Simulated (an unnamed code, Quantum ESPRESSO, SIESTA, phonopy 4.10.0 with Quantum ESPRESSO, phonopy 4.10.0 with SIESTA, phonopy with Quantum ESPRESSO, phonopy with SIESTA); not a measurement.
**GaSb (F-43m): what a setting does to phonons from forces**

Aim: how the phonons of GaSb (F-43m) from displaced cells move with one setting.

Program: Quantum ESPRESSO 7.5. Level of theory: DFT LDA, plane waves, GBRV ultrasoft pseudopotentials (first level). Results are calculated unless marked as measured.

Report form: the programs' logs are mostly left out.

The database entry behind the starting cell differs from later determinations by our own check (about 0.4 % long), so it need not match the best structure at ambient conditions.

### 1. Starting point

Symmetry: F-43m, No. 216, cubic system. Conventional cell: a = 6.118 Å, b = 6.118 Å, c = 6.118 Å, α = 90.00°, β = 90.00°, γ = 90.00°. Nearest to Ga lie 4 Sb at 2.65 Å. Nearest to Sb lie 4 Ga at 2.65 Å. Farther neighbours are not listed.

### 2. A first look

A cheap run with smearing and empty bands tells whether the crystal has a gap, which sets the smearing width and the k meshes later on.

This step: DFT LDA, scalar-relativistic, plane waves, PAW; PAW set soft_1 (unnamed code).

input.yaml

```yaml
crystal:
  lattice:
    - [0.0, 3.059, 3.059]
    - [3.059, 0.0, 3.059]
    - [3.059, 3.059, 0.0]
  atoms:
    - { symbol: Ga, position: [0.0, 0.0, 0.0] }
    - { symbol: Sb, position: [0.25, 0.25, 0.25] }
kpoints:
  mp_grid: { grid: [6, 6, 6] }
hamiltonian:
  xc: lda
  pseudopotentials: { kind: paw, paw: { folder: soft_1 }, xc_functional: pbe }
scf:
  occupations: { method: gaussian, width: 0.1 }
output:
  forces: true
  stress: true
  eigenvalues: true
```

Run with:

```
> dft run input.yaml --threads 4 --pin off --max-ram 9216MiB --backend cpu --events-out ev --progress --plain --runs-dir out
```

Wall time 0.63 s (4 threads of Arm Neoverse V1, shared host); peak memory 0.31 GiB.

Numbers from this step:

| Property | Result |
| --- | --- |
| pressure | -1.642 GPa |
| volume per atom | 28.62 Å³ |
| gap on the k-mesh | 0 eV |

No gap opens on this mesh, so smearing is kept; the start stands at -1.6 GPa.

### 3. Relaxing the cell, Quantum ESPRESSO LDA

A level has its own equilibrium cell, which is sought here; levels that aren't relaxed below take the first one's cell. Plane waves with GBRV ultrasoft potentials: the basis doesn't move with the atoms and converges with the cutoff.

This step: DFT LDA, plane waves, GBRV ultrasoft pseudopotentials (Quantum ESPRESSO 7.5).

relax.py

```python
import os
import numpy as np
from ase.io import read, write
from ase.calculators.espresso import Espresso, EspressoProfile
from ase.constraints import FixSymmetry
from ase.optimize import BFGS
from ase.filters import FrechetCellFilter

def calculator(label):
    return Espresso(profile=EspressoProfile(command='mpirun -n 4 pw.x -nk 4', pseudo_dir=os.path.abspath('pseudo')), directory=label,
                    pseudopotentials={'Ga': 'Ga.upf', 'Sb': 'Sb.upf'}, kpts=(12, 12, 12),
                    input_data=dict(ecutwfc=61.0, ecutrho=366.0, occupations='smearing', smearing='fd', degauss=0.00735, conv_thr=1e-10,
                                    mixing_beta=0.7, electron_maxstep=200, tprnfor=True, tstress=True))

atoms = read('POSCAR')
atoms.set_constraint(FixSymmetry(atoms, symprec=1e-3))
atoms.calc = calculator('relax')
opt = BFGS(FrechetCellFilter(atoms), trajectory='relax.traj')
if not opt.run(fmax=0.002, steps=80):
    raise RuntimeError('relaxation not converged')
print('cell', atoms.cell.cellpar().round(4), 'volume per atom', round(atoms.get_volume() / len(atoms), 4))
```

POSCAR

```
Ga Sb
 1.0000000000000000
     0.0000000000000000    3.0590000000000002    3.0590000000000002
     3.0590000000000002    0.0000000000000000    3.0590000000000002
     3.0590000000000002    3.0590000000000002    0.0000000000000000
 Ga  Sb 
   1   1
Direct
  0.0000000000000000  0.0000000000000000 -0.0000000000000000
  0.2500000000000001  0.2500000000000001  0.2499999999999999
```

Run with:

```
> python relax.py
```

The steps of the relaxation:

| step | energy less that of the first step (eV) | volume (Å³) |
| --- | --- | --- |
| 1 | 0.0000 | 57.25 |
| 2 | -0.0036 | 56.86 |
| 3 | -0.0095 | 55.24 |
| 4 | -0.0096 | 55.31 |

| conventional cell, symmetrised | before | after | change |
| --- | --- | --- | --- |
| a (Å) | 6.118 | 6.048 | -1.1 % |
| b (Å) | 6.118 | 6.048 | -1.1 % |
| c (Å) | 6.118 | 6.048 | -1.1 % |
| volume (Å³/atom) | 28.62 | 27.66 | -3.4 % |

Final coordinates:

```
CELL_PARAMETERS angstrom
0.00000 3.02414 3.02414
3.02414 0.00000 3.02414
3.02414 3.02414 0.00000
ATOMIC_POSITIONS crystal
Ga 0.00000 0.00000 0.00000
Sb 0.25000 0.25000 0.25000
```

Worked out from the results:

```yaml
volume_per_atom: 27.66 Å³
```

The cutoff is raised for this step, since the stress converges more slowly than the forces and a low one would shrink the cell.

### 4. Displaced cells, Quantum ESPRESSO LDA (own cell)

At the zone centre all cells move alike, so single atoms of the unit cell are moved, by 0.02 Å along the few directions that symmetry leaves unlike. A plane-wave run of another program serves as the yardstick of the series.

forces.py

```python
import os
import numpy as np
from ase.io import read, write
from ase.calculators.espresso import Espresso, EspressoProfile
from glob import glob

def calculator(label):
    return Espresso(profile=EspressoProfile(command='mpirun -n 4 pw.x -nk 4', pseudo_dir=os.path.abspath('pseudo')), directory=label,
                    pseudopotentials={'Ga': 'Ga.upf', 'Sb': 'Sb.upf'}, kpts=(12, 12, 12),
                    input_data=dict(ecutwfc=45.0, ecutrho=270.0, occupations='smearing', smearing='fd', degauss=0.00735, conv_thr=1e-10,
                                    mixing_beta=0.7, electron_maxstep=200, tprnfor=True, tstress=False))

forces = []
for name in sorted(glob('POSCAR-*')):
    atoms = read(name, format='vasp')
    atoms.calc = calculator(name.replace('POSCAR', 'disp'))
    forces.append(atoms.get_forces())
    print(name, 'energy', round(atoms.get_potential_energy(), 6), 'eV  largest force', round(float(abs(forces[-1]).max()), 5), 'eV/A', flush=True)
np.save('forces.npy', np.array(forces))
```

POSCAR

```
Ga Sb
 1.0000000000000000
     0.0000000000000000    3.0241439000000021    3.0241439000000012
     3.0241439000000008    0.0000000000000000    3.0241439000000008
     3.0241439000000008    3.0241439000000012    0.0000000000000000
 Ga  Sb 
   1   1
Direct
  0.0000000000000000  0.0000000000000000 -0.0000000000000000
  0.2500000000000000  0.2500000000000000  0.2500000000000000
```

displace.py

```python
import phonopy
from phonopy.interface.calculator import read_crystal_structure, write_supercells_with_displacements

cell, info = read_crystal_structure('POSCAR', interface_mode='vasp')
ph = phonopy.Phonopy(cell, supercell_matrix=[1, 1, 1], primitive_matrix='P')
ph.generate_displacements(distance=0.02)
write_supercells_with_displacements('vasp', ph.supercell, ph.supercells_with_displacements)
ph.save('phonopy_disp.yaml')
print(len(ph.supercells_with_displacements), 'displaced supercells of', len(ph.supercell), 'atoms')
```

Run with:

```
> python displace.py
> python forces.py
```

Hardware: 4 MPI ranks.

The largest force component is 0.12 eV/Å. The forces are taken at 45 Ry, well under the cutoff of the relaxation, so they carry a larger basis error.

### 5. From forces to phonons, Quantum ESPRESSO LDA (own cell)

Forces over shifts give the constants, symmetry fills in the rest, and the drift of the forces is removed so that the acoustic modes vanish at Γ.

phonons.py

```python
import numpy as np
import phonopy

ph = phonopy.load('phonopy_disp.yaml', produce_fc=False, is_nac=False)
f = np.load('forces.npy')
ph.forces = f - f.mean(axis=1, keepdims=True)
ph.produce_force_constants()
ph.symmetrize_force_constants()
ph.run_qpoints([[0, 0, 0]])
print('THz', np.round(ph.qpoints.frequencies[0], 3))
ph.set_irreps([0, 0, 0], degeneracy_tolerance=0.05)
ph.show_irreps()
```

Run with:

```
> python phonons.py
```

Numbers from this step:

| Property | Result |
| --- | --- |
| highest optical zone-centre mode (no LO-TO term) | 225.0 cm⁻¹ |
| lowest optical zone-centre mode | 225.0 cm⁻¹ |

No LO-TO term; unit eigenvectors of the mass-weighted matrix. The modes at Γ (shares of kinetic energy by element, %):

| mode | frequency (cm⁻¹) | symmetry | Ga % | Sb % |
| --- | --- | --- | --- | --- |
| 1 | 0.0 | T2 | 36 | 64 |
| 2 | 0.0 | T2 | 36 | 64 |
| 3 | 0.0 | T2 | 36 | 64 |
| 4 | 225.0 | T2 | 64 | 36 |
| 5 | 225.0 | T2 | 64 | 36 |
| 6 | 225.0 | T2 | 64 | 36 |

Displacements in mode 6 (225.0 cm⁻¹), the largest set to 1:
```
Ga1  0.00  1.00  0.48
Sb2  0.00 -0.57 -0.27
```

The lowest optical mode at Γ lies at 225 cm⁻¹.

### 6. Displaced cells, cutoff 600 Ry

The cutoff sets the plane-wave basis or, with atomic orbitals, the real-space grid on which the energy ripples as atoms move; second derivatives magnify both errors, so it is scanned. Strictly confined atomic orbitals (TZP) keep the basis small; forces then carry an error of the basis and a ripple from the real-space grid.

This step: DFT LDA, numerical atomic orbitals (TZP), PseudoDojo norm-conserving pseudopotentials converted to PSML (SIESTA 5.4.2).

forces.py

```python
import os
import numpy as np
from ase.io import read, write
from ase.units import Rydberg
from ase.calculators.siesta import Siesta
from ase.calculators.siesta.parameters import Species
from glob import glob

def calculator(label):
    return Siesta(label='siesta', directory=label, command='mpirun -n 4 siesta < PREFIX.fdf > PREFIX.out', xc='PW92', basis_set='TZP',
                  energy_shift=0.002 * Rydberg, mesh_cutoff=600 * Rydberg, spin='non-polarized', pseudo_path=os.path.abspath('pseudo'), symlink_pseudos=True,
                  species=[Species(symbol=e, basis_set='TZP', pseudopotential=e + '.psml') for e in ['Ga', 'Sb']],
                  fdf_arguments={'kgrid.MonkhorstPack': ['12 0 0 0.0', '0 12 0 0.0', '0 0 12 0.0'], 'SCF.DM.Tolerance': 1e-6, 'MaxSCFIterations': 200, 'SCF.MustConverge': True,
                                 'ElectronicTemperature': '0.1 eV', 'SCF.Mixer.Weight': 0.2, 'SCF.Mixer.History': 8, 'Diag.ParallelOverK': True})

forces = []
for name in sorted(glob('POSCAR-*')):
    atoms = read(name, format='vasp')
    atoms.calc = calculator(name.replace('POSCAR', 'disp'))
    forces.append(atoms.get_forces())
    print(name, 'energy', round(atoms.get_potential_energy(), 6), 'eV  largest force', round(float(abs(forces[-1]).max()), 5), 'eV/A', flush=True)
np.save('forces.npy', np.array(forces))
```

POSCAR is that of step 4.

displace.py is that of step 4.

Run with:

```
> python displace.py
> python forces.py
```

Hardware: 4 MPI ranks.

The largest force component is 0.13 eV/Å.

### 7. Force constants by phonopy, cutoff 600 Ry

phonons.py is that of step 5.

Run with:

```
> python phonons.py
```

The highest optical mode goes from 225 cm⁻¹ in the first run to 233 cm⁻¹ in the same cell.

### 8. Side by side: Quantum ESPRESSO LDA GBRV ultrasoft 45 (own cell) and SIESTA LDA TZP, grid 600 Ry

Both runs label their modes, so like is set beside like.

Worked out from the results:

```
root-mean-square difference : 8.09 cm⁻¹
largest difference          : 8.09 cm⁻¹
```

Optical modes, paired by symmetry label. Frequencies side by side, by row:

| q (reciprocal lattice) | mode | Quantum ESPRESSO LDA GBRV ultrasoft 45 (own cell) (cm⁻¹) | SIESTA LDA TZP, grid 600 Ry (cm⁻¹) |
| --- | --- | --- | --- |
| 0 0 0 | 4 | 225 | 233.1 |
| 0 0 0 | 5 | 225 | 233.1 |
| 0 0 0 | 6 | 225 | 233.1 |

The largest difference on the solved modes is 8.1 cm⁻¹, 3.6 % of the first level's highest frequency, on a mode that goes from 225 to 233 cm⁻¹.

### 9. Displaced cells, cutoff 80 Ry

forces.py, as its differences from that of step 6:

```diff
@@ -10,3 +10,3 @@
     return Siesta(label='siesta', directory=label, command='mpirun -n 4 siesta < PREFIX.fdf > PREFIX.out', xc='PW92', basis_set='TZP',
-                  energy_shift=0.002 * Rydberg, mesh_cutoff=600 * Rydberg, spin='non-polarized', pseudo_path=os.path.abspath('pseudo'), symlink_pseudos=True,
+                  energy_shift=0.002 * Rydberg, mesh_cutoff=80 * Rydberg, spin='non-polarized', pseudo_path=os.path.abspath('pseudo'), symlink_pseudos=True,
                   species=[Species(symbol=e, basis_set='TZP', pseudopotential=e + '.psml') for e in ['Ga', 'Sb']],
```

POSCAR is that of step 6.

displace.py is that of step 6.

Run with:

```
> python displace.py
> python forces.py
```

The largest force components lie between 0.21 and 0.30 eV/Å. Moving one of two atoms equals moving the other the opposite way, so to first order the two forces should match; they don't, which points to a grid ripple or an electronic state that jumps, and the modes from them can't be trusted. The forces don't sum to zero: up to 0.18 eV/Å is left over, a ripple of the grid that the frequencies inherit.

### 10. Force constants by phonopy, cutoff 80 Ry

phonons.py is that of step 7.

Run with:

```
> python phonons.py
```

The highest optical mode goes from 225 cm⁻¹ in the first run to 287 cm⁻¹ in the same cell.

### 11. Side by side: Quantum ESPRESSO LDA GBRV ultrasoft 45 (own cell) and SIESTA LDA TZP, grid 80 Ry

Worked out from the results:

```yaml
root_mean_square_difference: 62.25 cm⁻¹
largest_difference: 62.25 cm⁻¹
```

Optical modes, paired by symmetry label. Frequencies side by side, by row:

| q (reciprocal lattice) | mode | Quantum ESPRESSO LDA GBRV ultrasoft 45 (own cell) (cm⁻¹) | SIESTA LDA TZP, grid 80 Ry (cm⁻¹) |
| --- | --- | --- | --- |
| 0 0 0 | 4 | 225 | 287.3 |
| 0 0 0 | 5 | 225 | 287.3 |
| 0 0 0 | 6 | 225 | 287.3 |

The largest difference on the solved modes is 62.2 cm⁻¹, 28 % of the first level's highest frequency, on a mode that goes from 225 to 287 cm⁻¹.

### 12. Forces on displaced atoms, cutoff 150 Ry

forces.py, as its differences from that of step 9:

```diff
@@ -10,3 +10,3 @@
     return Siesta(label='siesta', directory=label, command='mpirun -n 4 siesta < PREFIX.fdf > PREFIX.out', xc='PW92', basis_set='TZP',
-                  energy_shift=0.002 * Rydberg, mesh_cutoff=80 * Rydberg, spin='non-polarized', pseudo_path=os.path.abspath('pseudo'), symlink_pseudos=True,
+                  energy_shift=0.002 * Rydberg, mesh_cutoff=150 * Rydberg, spin='non-polarized', pseudo_path=os.path.abspath('pseudo'), symlink_pseudos=True,
                   species=[Species(symbol=e, basis_set='TZP', pseudopotential=e + '.psml') for e in ['Ga', 'Sb']],
```

POSCAR is that of step 9.

displace.py is that of step 9.

Run with:

```
> python displace.py
> python forces.py
```

The largest force component is 0.13 eV/Å.

### 13. Force constants by phonopy, cutoff 150 Ry

phonons.py is that of step 10.

Run with:

```
> python phonons.py
```

The highest optical mode goes from 225 cm⁻¹ in the first run to 233 cm⁻¹ in the same cell.

### 14. The two compared: Quantum ESPRESSO LDA GBRV ultrasoft 45 (own cell) and SIESTA LDA TZP, grid 150 Ry

Worked out from the results:

| Item | Value |
| --- | --- |
| root-mean-square difference | 8.37 cm⁻¹ |
| largest difference | 8.37 cm⁻¹ |

Optical modes, paired by symmetry label. Frequencies side by side, by row:

| q (reciprocal lattice) | mode | Quantum ESPRESSO LDA GBRV ultrasoft 45 (own cell) (cm⁻¹) | SIESTA LDA TZP, grid 150 Ry (cm⁻¹) |
| --- | --- | --- | --- |
| 0 0 0 | 4 | 225 | 233.4 |
| 0 0 0 | 5 | 225 | 233.4 |
| 0 0 0 | 6 | 225 | 233.4 |

The largest difference on the solved modes is 8.4 cm⁻¹, 3.7 % of the first level's highest frequency, on a mode that goes from 225 to 233 cm⁻¹.

### 15. Displaced cells, cutoff 250 Ry

forces.py, as its differences from that of step 12:

```diff
@@ -10,3 +10,3 @@
     return Siesta(label='siesta', directory=label, command='mpirun -n 4 siesta < PREFIX.fdf > PREFIX.out', xc='PW92', basis_set='TZP',
-                  energy_shift=0.002 * Rydberg, mesh_cutoff=150 * Rydberg, spin='non-polarized', pseudo_path=os.path.abspath('pseudo'), symlink_pseudos=True,
+                  energy_shift=0.002 * Rydberg, mesh_cutoff=250 * Rydberg, spin='non-polarized', pseudo_path=os.path.abspath('pseudo'), symlink_pseudos=True,
                   species=[Species(symbol=e, basis_set='TZP', pseudopotential=e + '.psml') for e in ['Ga', 'Sb']],
```

POSCAR is that of step 12.

displace.py is that of step 12.

Run with:

```
> python displace.py
> python forces.py
```

The largest force component is 0.13 eV/Å.

### 16. Force constants by phonopy, cutoff 250 Ry

phonons.py is that of step 13.

Run with:

```
> python phonons.py
```

The highest optical mode goes from 225 cm⁻¹ in the first run to 233 cm⁻¹ in the same cell.

### 17. The two compared: Quantum ESPRESSO LDA GBRV ultrasoft 45 (own cell) and SIESTA LDA TZP, grid 250 Ry

Numbers from this step:

- root-mean-square difference: 8.39 cm⁻¹
- largest difference: 8.39 cm⁻¹

Optical modes, paired by symmetry label. Frequencies side by side, by row:

| q (reciprocal lattice) | mode | Quantum ESPRESSO LDA GBRV ultrasoft 45 (own cell) (cm⁻¹) | SIESTA LDA TZP, grid 250 Ry (cm⁻¹) |
| --- | --- | --- | --- |
| 0 0 0 | 4 | 225 | 233.4 |
| 0 0 0 | 5 | 225 | 233.4 |
| 0 0 0 | 6 | 225 | 233.4 |

The largest difference on the solved modes is 8.4 cm⁻¹, 3.7 % of the first level's highest frequency, on a mode that goes from 225 to 233 cm⁻¹.

### 18. Displaced cells, cutoff 400 Ry

forces.py, as its differences from that of step 15:

```diff
@@ -10,3 +10,3 @@
     return Siesta(label='siesta', directory=label, command='mpirun -n 4 siesta < PREFIX.fdf > PREFIX.out', xc='PW92', basis_set='TZP',
-                  energy_shift=0.002 * Rydberg, mesh_cutoff=250 * Rydberg, spin='non-polarized', pseudo_path=os.path.abspath('pseudo'), symlink_pseudos=True,
+                  energy_shift=0.002 * Rydberg, mesh_cutoff=400 * Rydberg, spin='non-polarized', pseudo_path=os.path.abspath('pseudo'), symlink_pseudos=True,
                   species=[Species(symbol=e, basis_set='TZP', pseudopotential=e + '.psml') for e in ['Ga', 'Sb']],
```

POSCAR is that of step 15.

displace.py is that of step 15.

Run with:

```
> python displace.py
> python forces.py
```

The largest force component is 0.13 eV/Å.

### 19. From forces to phonons, cutoff 400 Ry

phonons.py is that of step 16.

Run with:

```
> python phonons.py
```

The highest optical mode goes from 225 cm⁻¹ in the first run to 233 cm⁻¹ in the same cell.

### 20. The two compared: Quantum ESPRESSO LDA GBRV ultrasoft 45 (own cell) and SIESTA LDA TZP, grid 400 Ry

Worked out from the results:

| Item | Value |
| --- | --- |
| root-mean-square difference | 8.16 cm⁻¹ |
| largest difference | 8.16 cm⁻¹ |

Optical modes, paired by symmetry label. Frequencies side by side, by row:

| q (reciprocal lattice) | mode | Quantum ESPRESSO LDA GBRV ultrasoft 45 (own cell) (cm⁻¹) | SIESTA LDA TZP, grid 400 Ry (cm⁻¹) |
| --- | --- | --- | --- |
| 0 0 0 | 4 | 225 | 233.2 |
| 0 0 0 | 5 | 225 | 233.2 |
| 0 0 0 | 6 | 225 | 233.2 |

The largest difference on the solved modes is 8.2 cm⁻¹, 3.6 % of the first level's highest frequency, on a mode that goes from 225 to 233 cm⁻¹.

### 21. All levels side by side

Results are set side by side.

Optical modes at the zone centre, no LO-TO term. Levels:

| level | volume (Å³/atom) | highest (cm⁻¹) | median (cm⁻¹) | lowest optical (cm⁻¹) | imaginary modes |
| --- | --- | --- | --- | --- | --- |
| Quantum ESPRESSO LDA GBRV ultrasoft 45 (own cell) | 27.66 | 225 | 225 | 225 | 0 |
| SIESTA LDA TZP, grid 600 Ry | 27.66 | 233.1 | 233.1 | 233.1 | 0 |
| SIESTA LDA TZP, grid 80 Ry | 27.66 | 287.3 | 287.3 | 287.3 | 0 |
| SIESTA LDA TZP, grid 150 Ry | 27.66 | 233.4 | 233.4 | 233.4 | 0 |
| SIESTA LDA TZP, grid 250 Ry | 27.66 | 233.4 | 233.4 | 233.4 | 0 |
| SIESTA LDA TZP, grid 400 Ry | 27.66 | 233.2 | 233.2 | 233.2 | 0 |

The highest mode spans 225.0 to 287.3 cm⁻¹ over the rows.

### 22. Summary of results

```yaml
space_group_after_relaxation: F-43m
highest_and_lowest_optical_mode_quantum_espresso_lda_gbrv_ultrasoft_45_own_cell: 225 and 225 cm⁻¹
highest_and_lowest_optical_mode_siesta_lda_tzp_grid_600_ry: 233 and 233 cm⁻¹
highest_and_lowest_optical_mode_siesta_lda_tzp_grid_80_ry: 287 and 287 cm⁻¹
highest_and_lowest_optical_mode_siesta_lda_tzp_grid_150_ry: 233 and 233 cm⁻¹
highest_and_lowest_optical_mode_siesta_lda_tzp_grid_250_ry: 233 and 233 cm⁻¹
highest_and_lowest_optical_mode_siesta_lda_tzp_grid_400_ry: 233 and 233 cm⁻¹
highest_optical_zone_centre_mode_no_lo_to_term_first_level: 225.0 cm⁻¹
```

**Reading.** Beside grid 600 Ry, grid 150 Ry, grid 250 Ry and grid 400 Ry hold all modes within the tolerance of 2 cm⁻¹, while grid 80 Ry moves one by 54.2 cm⁻¹. Against the plane-wave reference grid 600 Ry misses by 3.6 % of its highest frequency (root mean square), an offset that the series doesn't resolve (program, basis, potentials). With Quantum ESPRESSO LDA the optical modes of GaSb at the zone centre lie at 225 cm⁻¹, so it is stable at Γ. No row of the table has an imaginary mode at the zone centre; other wavevectors were not solved. All members share one cell. These are harmonic frequencies at zero temperature: anharmonic shifts and linewidths and thermal expansion are left out. Spin-orbit coupling is left out, which can matter for the heavy elements here. The functional closes or nearly closes the gap here, so the crystal was run with smearing as for a metal, whatever it is in nature. The unnamed code's run uses PAW files made for PBE under another functional. The electrons are smeared by 0.1 eV in the forces, which acts like an electron temperature; in a metal or semimetal, modes can move by several per cent with it and with the k mesh.

[Host names and launcher messages were left out of these logs when they were recorded.]

[Logs are printed without paths, hosts, clocks, repeated set-up lines and the standing remarks that a program may print on its own settings, such as how far it seeks lower states.]

[Hosts, paths, dates, database ids (printed as entryN), source tags and the programs' standing remarks are cut or masked in the printed files.]
